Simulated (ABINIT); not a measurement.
## NaF (Villiaumite): a self-consistent loop beyond G0W0, cycle by cycle

How far does self-consistency move the gap of NaF (Villiaumite)?

Main program and level: ABINIT 10.8.3; PBEsol and many-body steps on it, plane waves.

**1. Set-up**

The structure is cubic, space group Fm-3m (No. 225). Conventional cell: a = 4.640 Å, b = 4.640 Å, c = 4.640 Å, α = 90.00°, β = 90.00°, γ = 90.00°. Nearest to Na lie 6 F at 2.32 Å. Nearest to F lie 6 Na at 2.32 Å. Farther neighbours and most contacts between anions are not listed.

The cell and positions come from the Crystallography Open Database and are kept as given unless a step says otherwise.

**2. Empty states on the mesh, 4×4×4 mesh, 42 bands**

This step: ABINIT 10.8.3; DFT, PBEsol, plane waves, norm-conserving pseudopotentials.

The sums over transitions need many empty states on a uniform mesh; this step solves for them.

Contents of run.abi:

```
acell 3*1.0 Angstrom
rprim 
  -0.000000000000 2.320000000000 2.320000000000
  2.320000000000 -0.000000000000 2.320000000000
  2.320000000000 2.320000000000 -0.000000000000
ntypat 2
znucl 11 9
natom 2
typat 1 2
xred 
  0.000000000000 0.000000000000 0.000000000000
  0.500000000000 0.500000000000 0.500000000000
pp_dirpath "pseudos"
pseudos "Na.upf, F.upf"
ecut 38
ngkpt 4 4 4
nshiftk 1
shiftk 0 0 0
kptopt 1
chksymbreak 0
iscf -2
irdden 1
istwfk *1
nband 42
nbdbuf 4
tolwfr 1e-09
nstep 60
prtvol 0
indata_prefix "in"
outdata_prefix "out"
tmpdata_prefix "tmp"
```

Started as:

```sh
OMP_NUM_THREADS=1 mpirun -n 4 abinit run.abi > log
```

Numbers of over 12 decimals in the logs are rounded to 6 here.

Log:

```text
.Version 10.8.3 of ABINIT. v10.8.2 released Aug 2026.

 Symmetries : space group Fm -3 m (#225); Bravais cF (face-center cubic)
[... echo of the input left out ...]
== DATASET  1 ==================================================================
-   mpi_nproc: 4, omp_nthreads: 1 (-1 if OMP is not activated)

--- !DatasetInfo
iteration_state: {dtset: 1, }
dimensions: {natom: 2, nkpt: 8, mband: 42, nsppol: 1, nspinor: 1, nspden: 1, mpw: 1917, }
cutoff_energies: {ecut:  38.0, pawecutdg:  -1.0, }
[...]
1.71396    1.75774    1.86203    1.86203    1.88699    1.88699    1.88699    2.19636
   2.19636    2.32142    2.32142    2.32142    2.41339    2.41339    2.41339    2.59027
   2.59035    2.59102
 prteigrs : prtvol=0 or 1, do not print more k-points.

== END DATASET(S) ==============================================================
================================================================================

 -outvars: echo values of variables after computation  --------
            nband          42
             nkpt           8
          spgroup         225
 [... the other variables as echoed above ...]

 Calculation completed.
```

Wall time 3.8 s (4 MPI ranks of Arm Neoverse V2, shared host); peak memory 0.25 GiB; 15 s of CPU time.

This step gave:

```yaml
gap: 6.181 eV
k_of_the_valence_top: 0, 0, 0
k_of_the_conduction_bottom: 0, 0, 0
least_direct_gap: 6.181 eV
k_points_computed: 8
lowest_point_of_the_top_converged_band_above_the_valence_top: 62.2422 eV
```

On this mesh the gap is 6.181 eV.

The density comes from a self-consistent run that is not shown.

**3. Screening, 4×4×4 mesh, 38 bands, screening to 130.6 eV**

The RPA dielectric matrix is built and inverted for each q.

This step: RPA screening on PBEsol, plane waves, norm-conserving pseudopotentials.

Changes to run.abi since step 2:

```diff
@@ -20,10 +20,11 @@
 chksymbreak 0
-iscf -2
-irdden 1
 istwfk *1
-nband 42
-nbdbuf 4
-tolwfr 1e-09
-nstep 60
-prtvol 0
+occopt 1
+irdwfk 1
+optdriver 3
+nband 38
+ecuteps 4.8
+inclvkb 2
+awtr 1
+symchi 1
 indata_prefix "in"
```

Log:

```text
.Version 10.8.3 of ABINIT. v10.8.2 released Aug 2026.

 Symmetries : space group Fm -3 m (#225); Bravais cF (face-center cubic)
[... echo of the input left out ...]
== DATASET  1 ==================================================================
-   mpi_nproc: 4, omp_nthreads: 1 (-1 if OMP is not activated)

--- !DatasetInfo
iteration_state: {dtset: 1, }
dimensions: {natom: 2, nkpt: 8, mband: 38, nsppol: 1, nspinor: 1, nspden: 1, mpw: 1917, }
cutoff_energies: {ecut:  38.0, pawecutdg:  -1.0, }
electrons: {nelect:   1.60000000E+01, charge:   0.00000000E+00, occopt:   1.00000000E+00, tsmear:   1.00000000E-02, }

 SCREENING: Calculation of the susceptibility and dielectric matrices

 Based on a program developped by R.W. Godby, V. Olevano, G. Onida, and L. Reining.
 Incorporated in ABINIT by V. Olevano, G.-M. Rignanese, and M. Torrent.
.Using double precision arithmetic ; gwpc =  8

[... cell and pseudopotentials left out ...]
--------------------------------------------------------------------------------

 ==== K-mesh for the wavefunctions ====
 Number of points in the irreducible wedge :     8
[... list of points left out ...]
 Together with 48 symmetry operations and time-reversal symmetry
 yields    64 points in the full Brillouin Zone.

 ==== Q-mesh for the screening function ====
 Number of points in the irreducible wedge :     8
[... list of points left out ...]
 Together with 48 symmetry operations and time-reversal symmetry
 yields    64 points in the full Brillouin Zone.

 setmesh: FFT mesh size selected  =    24x   24x   24
          total number of points  =        13824

 vcoul_init : cutoff-mode = AUXILIARY_FUNCTION
 q-points for optical limit:   1
     1)      0.000010    0.000020    0.000030

- screening: taking advantage of time-reversal symmetry
- Maximum band index for partially occupied states nbvw = 8
- Remaining bands to be divided among processors   nbcw = 30
- Number of bands treated by each node ~7

 Number of electrons calculated from density =   16.0000; Expected =   16.0000
 average of density, n =  0.094936
 r_s =    1.3599
 omega_plasma =   29.7215 [eV]

 calculating chi0 at frequencies [eV] :
  1    0.000000E+00    0.000000E+00
  2    0.000000E+00    2.972147E+01

--------------------------------------------------------------------------------
  q-point number  1        q = ( 0.000000, 0.000000, 0.000000) [r.l.u.]
--------------------------------------------------------------------------------
[... chi0 elements left out ...]
 For q-point:  0.000010 0.000020 0.000030
  dielectric constant =   1.8148
  dielectric constant without local fields =   1.8976

  Average fulfillment of the sum rule on Im[epsilon] for q-point    1 :     35.11  [%]
[... wings left out ...]
  q-point number  2        q = ( 0.250000, 0.000000, 0.000000) [r.l.u.]
--------------------------------------------------------------------------------
[... chi0 elements left out ...]
  Average fulfillment of the sum rule on Im[epsilon] for q-point    2 :     51.16  [%]

 [... 6 further q-points ...]
```

Elapsed: 4.3 s, on 4 MPI ranks; peak memory 0.4 GiB.

This step gave:

- ε∞ with local fields, on this mesh, along the program's q direction: 1.815
- the same without local fields: 1.898
- plasma frequency: 29.72 eV
- plane waves in the screening matrix: 65

Local fields lower ε∞ by 4 %. On a Γ-centred mesh this coarse the value itself is usually too large, while a short band sum pulls it down.

**4. G0W0**

The self-energy is evaluated for the states that the input lists, and the levels follow from it, in one-shot runs by the linearised quasiparticle equation.

This step: G0W0 on PBEsol, plane waves, norm-conserving pseudopotentials.

Changes to run.abi since step 3:

```diff
@@ -23,8 +23,15 @@
 irdwfk 1
-optdriver 3
+optdriver 4
 nband 38
+gwcalctyp 0
+ecutsigx 38
+symsigma 1
+nkptgw 1
+kptgw 
+  0.0000000000 0.0000000000 0.0000000000
+bdgw 
+  6 12
 ecuteps 4.8
-inclvkb 2
-awtr 1
-symchi 1
+irdscr 1
+ppmodel 1
 indata_prefix "in"
```

Log:

```text
.Version 10.8.3 of ABINIT. v10.8.2 released Aug 2026.

 Symmetries : space group Fm -3 m (#225); Bravais cF (face-center cubic)
[... echo of the input left out ...]
== DATASET  1 ==================================================================
-   mpi_nproc: 4, omp_nthreads: 1 (-1 if OMP is not activated)

--- !DatasetInfo
iteration_state: {dtset: 1, }
dimensions: {natom: 2, nkpt: 8, mband: 38, nsppol: 1, nspinor: 1, nspden: 1, mpw: 1917, }
cutoff_energies: {ecut:  38.0, pawecutdg:  -1.0, }
electrons: {nelect:   1.60000000E+01, charge:   0.00000000E+00, occopt:   1.00000000E+00, tsmear:   1.00000000E-02, }

 SIGMA: Calculation of the GW corrections

 Based on a program developped by R.W. Godby, V. Olevano, G. Onida, and L. Reining.
 Incorporated in ABINIT by V. Olevano, G.-M. Rignanese, and M. Torrent.
.Using double precision arithmetic ; gwpc =  8

[... cell and pseudopotentials left out ...]
--------------------------------------------------------------------------------

 ==== K-mesh for the wavefunctions ====
 Number of points in the irreducible wedge :     8
[... list of points left out ...]
 Together with 48 symmetry operations and time-reversal symmetry
 yields    64 points in the full Brillouin Zone.

 ==== Q-mesh for screening function ====
 Number of points in the irreducible wedge :     8
[... list of points left out ...]
 Together with 48 symmetry operations and time-reversal symmetry
 yields    64 points in the full Brillouin Zone.

 vcoul_init : cutoff-mode = AUXILIARY_FUNCTION
 q-points for optical limit:   1
     1)      0.000010    0.000020    0.000030
 setmesh: FFT mesh size selected  =    36x   36x   36
          total number of points  =        46656

 Number of electrons calculated from density =   16.0000; Expected =   16.0000
 average of density, n =  0.094936
 r_s =    1.3599
 omega_plasma =   29.7215 [eV]

 === KS Band Gaps ===
  >>>> For spin  1
   Minimum direct gap =   6.1803 [eV], located at k-point      :   0.0000  0.0000  0.0000
   Fundamental gap    =   6.1803 [eV], Top of valence bands at :   0.0000  0.0000  0.0000
                                       Bottom of conduction at :   0.0000  0.0000  0.0000
 SIGMA fundamental parameters:
 PLASMON POLE MODEL  1
 number of plane-waves for SigmaX                 1917
 number of plane-waves for SigmaC and W             65
 number of plane-waves for wavefunctions          1917
 number of bands                                    38
 number of independent spin polarizations            1
 number of spinorial components                      1
 number of k-points in IBZ                           8
 number of q-points in IBZ                           8
 number of symmetry operations                      48
 number of k-points in BZ                           64
 number of q-points in BZ                           64
 number of frequencies for dSigma/dE                 9
 frequency step for dSigma/dE [eV]                0.25
 number of omega for Sigma on real axis              0
 max omega for Sigma on real axis  [eV]           0.00
 zcut for avoiding poles [eV]                     0.10

 EPSILON^-1 parameters (SCR file):
 dimension of the eps^-1 matrix on file             65
 dimension of the eps^-1 matrix used                65
 number of plane-waves for wavefunctions          1917
 number of bands                                    38
 number of q-points in IBZ                           8
 number of frequencies                               2
 number of real frequencies                          1
 number of imag frequencies                          1

 matrix elements of self-energy operator (all in [eV])

 Perturbative Calculation

--- !SelfEnergy_ee
iteration_state: {dtset: 1, }
kpoint     : [   0.000,    0.000,    0.000, ]
spin       : 1
KS_gap     :    6.180
QP_gap     :   10.466
Delta_QP_KS:    4.286
data: !SigmaeeData |
     Band     E0 <VxcDFT>   SigX SigC(E0)      Z dSigC/dE  Sig(E)    E-E0       E
        6  -1.485 -22.214 -30.057   4.655   0.824  -0.213 -24.842  -2.629  -4.113
        7  -1.485 -22.214 -30.057   4.655   0.824  -0.213 -24.842  -2.629  -4.113
        8  -1.485 -22.214 -30.057   4.655   0.824  -0.213 -24.842  -2.629  -4.113
        9   4.696  -9.609  -5.258  -2.520   0.905  -0.105  -7.951   1.657   6.353
       10  17.416  -7.362  -2.141  -2.940   0.904  -0.106  -5.299   2.063  19.479
       11  17.416  -7.362  -2.141  -2.940   0.904  -0.106  -5.299   2.063  19.479
       12  17.416  -7.362  -2.141  -2.940   0.904  -0.106  -5.299   2.063  19.479

== END DATASET(S) ==============================================================
================================================================================

 -outvars: echo values of variables after computation  --------
           etotal      0.0000000000E+00
            nband          38
             nkpt           8
          spgroup         225
 [... the other variables as echoed above ...]

 Calculation completed.
```

Run time: 2.1 s. Hardware: 4 MPI ranks; peak memory 0.12 GiB.

This step gave:

```
G0W0 gap on the points computed              : 10.47 eV
starting gap on the mesh                     : 6.181 eV
k of the valence top                         : 0, 0, 0
k of the conduction bottom                   : 0, 0, 0
Z at the valence top                         : 0.824
Z at the conduction bottom                   : 0.905
least direct G0W0 gap on the computed points : 10.47 eV
```

The gap on the mesh goes from 6.18 eV to 10.47 eV, a correction of +4.29 eV.

**5. evGW0, cycle 1**

This step: evGW0 on PBEsol, plane waves, norm-conserving pseudopotentials.

Changes to run.abi since step 4:

```diff
@@ -25,10 +25,24 @@
 nband 38
-gwcalctyp 0
+gwcalctyp 10
 ecutsigx 38
 symsigma 1
-nkptgw 1
+nkptgw 8
 kptgw 
   0.0000000000 0.0000000000 0.0000000000
+  0.2500000000 0.0000000000 0.0000000000
+  0.5000000000 0.0000000000 0.0000000000
+  0.2500000000 0.2500000000 0.0000000000
+  0.5000000000 0.2500000000 0.0000000000
+  -0.2500000000 0.2500000000 0.0000000000
+  0.5000000000 0.5000000000 0.0000000000
+  -0.2500000000 0.5000000000 0.2500000000
 bdgw 
-  6 12
+  1 15
+  1 15
+  1 15
+  1 15
+  1 15
+  1 15
+  1 15
+  1 15
 ecuteps 4.8
```

Log:

```text
.Version 10.8.3 of ABINIT. v10.8.2 released Aug 2026.

 Symmetries : space group Fm -3 m (#225); Bravais cF (face-center cubic)
[... echo of the input left out ...]
== DATASET  1 ==================================================================
-   mpi_nproc: 4, omp_nthreads: 1 (-1 if OMP is not activated)

--- !DatasetInfo
iteration_state: {dtset: 1, }
dimensions: {natom: 2, nkpt: 8, mband: 38, nsppol: 1, nspinor: 1, nspden: 1, mpw: 1917, }
cutoff_energies: {ecut:  38.0, pawecutdg:  -1.0, }
electrons: {nelect:   1.60000000E+01, charge:   0.00000000E+00, occopt:   1.00000000E+00, tsmear:   1.00000000E-02, }

 SIGMA: Calculation of the GW corrections

 Based on a program developped by R.W. Godby, V. Olevano, G. Onida, and L. Reining.
 Incorporated in ABINIT by V. Olevano, G.-M. Rignanese, and M. Torrent.
.Using double precision arithmetic ; gwpc =  8

[... cell and pseudopotentials left out ...]
--------------------------------------------------------------------------------

 ==== K-mesh for the wavefunctions ====
 Number of points in the irreducible wedge :     8
[... list of points left out ...]
 Together with 48 symmetry operations and time-reversal symmetry
 yields    64 points in the full Brillouin Zone.

 ==== Q-mesh for screening function ====
 Number of points in the irreducible wedge :     8
[... list of points left out ...]
 Together with 48 symmetry operations and time-reversal symmetry
 yields    64 points in the full Brillouin Zone.

 vcoul_init : cutoff-mode = AUXILIARY_FUNCTION
 q-points for optical limit:   1
     1)      0.000010    0.000020    0.000030
 setmesh: FFT mesh size selected  =    36x   36x   36
          total number of points  =        46656

 Number of electrons calculated from density =   16.0000; Expected =   16.0000
[...]
QP_gap     :   18.613
Delta_QP_KS:    5.243
data: !SigmaeeData |
     Band     E_DFT   <VxcDFT>   E(N-1)  <Hhartree>   SigX  SigC[E(N-1)]    Z     dSigC/dE  Sig[E(N)]  DeltaE  E(N)_pert E(N)_diago
[...]
--- !SelfEnergy_ee
iteration_state: {dtset: 1, }
kpoint     : [  -0.250,    0.500,    0.250, ]
spin       : 1
KS_gap     :   13.612
QP_gap     :   18.629
Delta_QP_KS:    5.017
data: !SigmaeeData |
     Band     E_DFT   <VxcDFT>   E(N-1)  <Hhartree>   SigX  SigC[E(N-1)]    Z     dSigC/dE  Sig[E(N)]  DeltaE  E(N)_pert E(N)_diago
[...]
14    21.874    -9.027    21.874    30.902    -3.039    -3.233     0.882    -0.133    -6.596     2.432    24.306    24.630
       15    25.307   -10.559    25.307    35.866    -3.952    -3.192     0.898    -0.114    -7.492     3.067    28.374    28.723

 New Fermi energy :        3.405636E-02 Ha ,    9.267207E-01 eV
 New Exchange energy :    -1.097757E+01 Ha ,   -2.987150E+02 eV

 === QP Band Gaps ===
  >>>> For spin  1
   Minimum direct gap =  11.2004 [eV], located at k-point      :   0.0000  0.0000  0.0000
   Fundamental gap    =  11.2004 [eV], Top of valence bands at :   0.0000  0.0000  0.0000
                                       Bottom of conduction at :   0.0000  0.0000  0.0000

 writing QP data on file : out_QPS

 Convergence of QP corrections
 >>>>> For spin  1 <<<<<
.  kptgw no:  1; Maximum DeltaE = (  -6.721  -0.010) for band index:  5
.  kptgw no:  2; Maximum DeltaE = (  -7.297  -0.061) for band index:  1
.  kptgw no:  3; Maximum DeltaE = ( -10.043  -1.532) for band index:  1
[...]
.  kptgw no:  7; Maximum DeltaE = ( -15.448  -2.042) for band index:  1
.  kptgw no:  8; Maximum DeltaE = ( -15.032  -1.775) for band index:  1

== END DATASET(S) ==============================================================
================================================================================

 -outvars: echo values of variables after computation  --------
           etotal      0.0000000000E+00
            nband          38
             nkpt           8
          spgroup         225
 [... the other variables as echoed above ...]

 Calculation completed.
```

Elapsed: 13 s, on 4 MPI ranks; peak memory 0.78 GiB.

Numbers from this step:

```
quasiparticle gap on the mesh                         : 11.2 eV
gap of the density functional on the mesh             : 6.181 eV
k of the valence top                                  : 0, 0, 0
k of the conduction bottom                            : 0, 0, 0
Z at the valence top                                  : 0.824
Z at the conduction bottom                            : 0.905
least direct quasiparticle gap on the computed points : 11.2 eV
```

Against G0W0 in ABINIT (4×4×4 mesh, 38 bands, screening to 130.6 eV, Godby-Needs plasmon pole), the gap moves by +0.734 eV. This first cycle still uses the starting levels; it takes the full correction, at all points of the mesh, and its linearised value is 10.466 eV.

**6. evGW0, cycle 2**

The corrected levels of the last cycle go back in.

Changes to run.abi since step 5:

```diff
@@ -50,2 +50,3 @@
 ppmodel 1
+irdqps 1
 indata_prefix "in"
```

Log:

```text
.Version 10.8.3 of ABINIT. v10.8.2 released Aug 2026.

 Symmetries : space group Fm -3 m (#225); Bravais cF (face-center cubic)
[... echo of the input left out ...]
== DATASET  1 ==================================================================
-   mpi_nproc: 4, omp_nthreads: 1 (-1 if OMP is not activated)

--- !DatasetInfo
iteration_state: {dtset: 1, }
dimensions: {natom: 2, nkpt: 8, mband: 38, nsppol: 1, nspinor: 1, nspden: 1, mpw: 1917, }
cutoff_energies: {ecut:  38.0, pawecutdg:  -1.0, }
[...]
.  kptgw no:  3; Maximum DeltaE = (  28.587   3.030) for band index:  1
[...]
.  kptgw no:  7; Maximum DeltaE = (   9.533   3.616) for band index:  1
.  kptgw no:  8; Maximum DeltaE = (   2.054   0.197) for band index:  1

== END DATASET(S) ==============================================================
================================================================================

 -outvars: echo values of variables after computation  --------
           etotal      0.0000000000E+00
            nband          38
             nkpt           8
          spgroup         225
 [... the other variables as echoed above ...]

 Calculation completed.
```

Elapsed: 13 s, on 4 MPI ranks; peak memory 0.78 GiB.

Numbers from this step:

| Item | Value |
| --- | --- |
| quasiparticle gap on the mesh | 11.13 eV |
| gap of the density functional on the mesh | 6.181 eV |
| k of the valence top | 0, 0, 0 |
| k of the conduction bottom | 0, 0, 0 |
| least direct quasiparticle gap on the computed points | 11.13 eV |

Against the cycle before, the gap moves by −0.073 eV.

**7. evGW0, cycle 3**

run.abi is that of step 6.

Log:

```text
.Version 10.8.3 of ABINIT. v10.8.2 released Aug 2026.

 Symmetries : space group Fm -3 m (#225); Bravais cF (face-center cubic)
[... echo of the input left out ...]
== DATASET  1 ==================================================================
-   mpi_nproc: 4, omp_nthreads: 1 (-1 if OMP is not activated)

--- !DatasetInfo
iteration_state: {dtset: 1, }
dimensions: {natom: 2, nkpt: 8, mband: 38, nsppol: 1, nspinor: 1, nspden: 1, mpw: 1917, }
cutoff_energies: {ecut:  38.0, pawecutdg:  -1.0, }
[...]
.  kptgw no:  3; Maximum DeltaE = (  -1.500  -1.585) for band index:  1
[...]
.  kptgw no:  7; Maximum DeltaE = (  -3.641  -2.378) for band index:  1
.  kptgw no:  8; Maximum DeltaE = (   1.930  -1.075) for band index:  1

== END DATASET(S) ==============================================================
================================================================================

 -outvars: echo values of variables after computation  --------
           etotal      0.0000000000E+00
            nband          38
             nkpt           8
          spgroup         225
 [... the other variables as echoed above ...]

 Calculation completed.
```

It took 13 s on 4 MPI ranks; peak memory 0.78 GiB.

This step gave:

| Property | Result |
| --- | --- |
| quasiparticle gap on the mesh | 11.12 eV |
| gap of the density functional on the mesh | 6.181 eV |
| k of the valence top | 0, 0, 0 |
| k of the conduction bottom | 0, 0, 0 |
| least direct quasiparticle gap on the computed points | 11.12 eV |

Against the cycle before, the gap moves by −0.004 eV.

(Part 1 of 3 ends here.)

[Paths, hosts, dates, memory and timing lines, banners, echoed tables and standing remarks are left out of the program output.]

[Logs are printed without paths, hosts, clocks, repeated set-up lines and the standing remarks that a program may print on its own settings, such as how far it seeks lower states.]

[Runs of the session that timed out or met a known fault of the program may be left out.]

[Hosts, paths, dates, database ids (printed as entryN), source tags and the programs' standing remarks are cut or masked in the printed files.]

[G0W0 gaps are taken among the corrected bands and points alone; a level outside them can change the order at an edge.]

[Where the unnamed code stands beside ABINIT at settings called matched, ABINIT's density can come from a denser mesh and the files from another edition; pairs whose starting gaps differed by over 0.03 eV were left out, so agreement reads better than it is.]
